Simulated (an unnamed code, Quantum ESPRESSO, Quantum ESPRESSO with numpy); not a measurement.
## MgO: Seebeck coefficient, 600 K against n-type doping, fitted and tested on a withheld row

System: MgO, 2 Mg and 2 O in the cell, space group P6_3/mmc. Cell as run: a = 3.492, b = 3.492, c = 4.194 Å, angles 90.0, 90.0, 120.0°, 4 atoms.

Method: DFT PBEsol, scalar-relativistic, plane waves, PseudoDojo norm-conserving pseudopotentials (Quantum ESPRESSO 7.5 and the unnamed code). Semilocal functionals usually give gaps that are too small, and light masses that are too light along with them.

Boltzmann transport in rigid bands with a constant relaxation time, without phonon drag. Mean of the diagonal.

Computed values, one withheld:

```csv
n-type doping (cm⁻³),"Seebeck coefficient, 600 K (μV/K)"
1.000e17,-648.1
1.000e18,-450.2
3.000e18,?
1.000e19,-256.6
3.000e19,-171.7
1.000e20,-95.8
3.000e20,-50.7
1.000e21,-24.9
```

Fit the rows given and predict the Seebeck coefficient, 600 K at n-type doping = 3.000e18 cm⁻³.

**Law.** For a non-degenerate semiconductor the Seebeck coefficient moves by (k/e) ln 10 = 198 μV/K for each decade of carriers, a straight line in log10 n. Only rows with |S| over 200 μV/K (a picked bound, near the onset of degeneracy) and past any maximum of |S| are used. In symbols, S = c0 + c1 log10 n, with Seebeck coefficient, 600 K in μV/K.

**Fit.** Least squares on 3 rows: the means are 18 for log10 n and -451.633 for the value; the sums about the means are Sxx = 2 and Sxy = 391.5. So c1 = Sxy/Sxx = 195.75 and c0 = -451.633 − c1 × 18 = -3975.13.

```csv
n-type doping (cm⁻³),log10 n,computed,fit,computed − fit
1.000e17,17,-648.1,-647.38,-0.72
1.000e18,18,-450.2,-451.63,1.43
1.000e19,19,-256.6,-255.88,-0.72
```

The slope is 196 μV/K a decade, 99 % of the non-degenerate 198.

**Prediction.** At n-type doping = 3.000e18 cm⁻³, log10 n = 18.477, so the law predicts -358.26 μV/K. The computed value is -356.6 μV/K, 1.66 above the prediction (0.5 % of it). The row lies between fitted rows, so this is an interpolation.

Wall times in the study that this comes from, which may hold more runs than are used here (Quantum ESPRESSO's pw.x, PBEsol, MgO, 4 atoms, cutoff 84 Ry), all on 4 MPI ranks of Arm Neoverse V1, shared host:

| run | k-mesh | dense mesh | runs | wall time |
| --- | --- | --- | --- | --- |
| SCF | 6×6×4 | – | 1 | 6.4 s |
| cell relaxation | 9×9×6 | – | 1 | 71 s |
| SCF | 9×9×6 | – | 1 | 14 s |
| states at fixed density | 18×18×14 | 18×18×14 | 1 | 49 s |
| bands at fixed density | – | – | 2 | 13 to 23 s each |

Each time is that of one step. Some steps read the files of earlier runs, which need not all be listed here.

[Launcher and loader lines and one remark on files are left out of these logs.]

[Logs are printed without paths, hosts, clocks, repeated set-up lines and the standing remarks that a program may print on its own settings, such as how far it seeks lower states.]

[Hosts, paths, dates, database ids (printed as entryN), source tags and the programs' standing remarks are cut or masked in the printed files.]
